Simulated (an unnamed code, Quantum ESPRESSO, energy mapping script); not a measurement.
Computed results, one entry a study.

```xyz
4
Lattice="3.425 0.000 0.000 -1.712 2.966 0.000 0.000 0.000 5.340" Properties=species:S:1:pos:R:3 pbc="T T T" subject="NiS: J from the energies of magnetic orders" method="LDA with U = 6 eV on Ni d, ortho-atomic projectors, GBRV potentials (and 3 further levels or steps)" program="Quantum ESPRESSO 7.5 and energy mapping script 1" settings_of_one_run="cutoff 612.26 eV, 11×11×7 k-mesh, Fermi-Dirac occupations, smearing width 0.05 eV, collinear spin, GBRV 1.5 ultrasoft, starting moments 2 -2 0 0 μB" notes="The database entry behind the starting cell differs from later determinations by our own check (about 0.4 % short). Level: LDA with U = 6 eV on Ni d, ortho-atomic projectors, Quantum ESPRESSO with GBRV potentials. The state is antiferromagnetic; only a few collinear orders were tried. Couplings are for E = −Σ J e·e over ordered pairs of unit vectors. In the fitted orders moments change by up to 6.3 % against the parallel run of the same cell, so the mapping is rough. With a near shell that the orders cannot separate, no temperature is given. The fit is in doubt: some orders are gapless and others have a gap. The couplings are then rough, the small ones most of all." lowest_order_tried="compensated +− in cell A" largest_fitted_value_a_combination_of_shells_ni_ni_at_2p67_a="-78.3 meV"
Ni    0.000    0.000    0.000
Ni    0.000    0.000    2.670
S     0.000    1.977    1.335
S     1.713    0.989    4.005
```

Measured cost of this study's runs, whether or not they are used above (Quantum ESPRESSO's pw.x, SCF, NiS, 4 atoms, cutoff 612.3 eV), all on 4 MPI ranks of Intel Xeon 6975P-C (Granite Rapids), shared host:

| level | k-mesh | runs | wall time |
| --- | --- | --- | --- |
| PBE+U, spin-polarised | 8×8×5 | 1 | 42 s |
| PBE+U, spin-polarised | 11×11×7 | 1 | 2 min |
| LDA+U, spin-polarised | 11×11×7 | 2 | 1.8 to 1.9 min each |

[Logs and program files are shortened in this print: banners, set-up blocks, solver, clock and traceback lines can be left out without a mark of their own.]

[Logs are printed without paths, hosts, clocks, repeated set-up lines and the standing remarks that a program may print on its own settings, such as how far it seeks lower states.]

[Hosts, paths, dates, database ids (printed as entryN), source tags and the programs' standing remarks are cut or masked in the printed files.]

[Where a cell is said to come from a database of computed structures, the database is the Materials Project.]
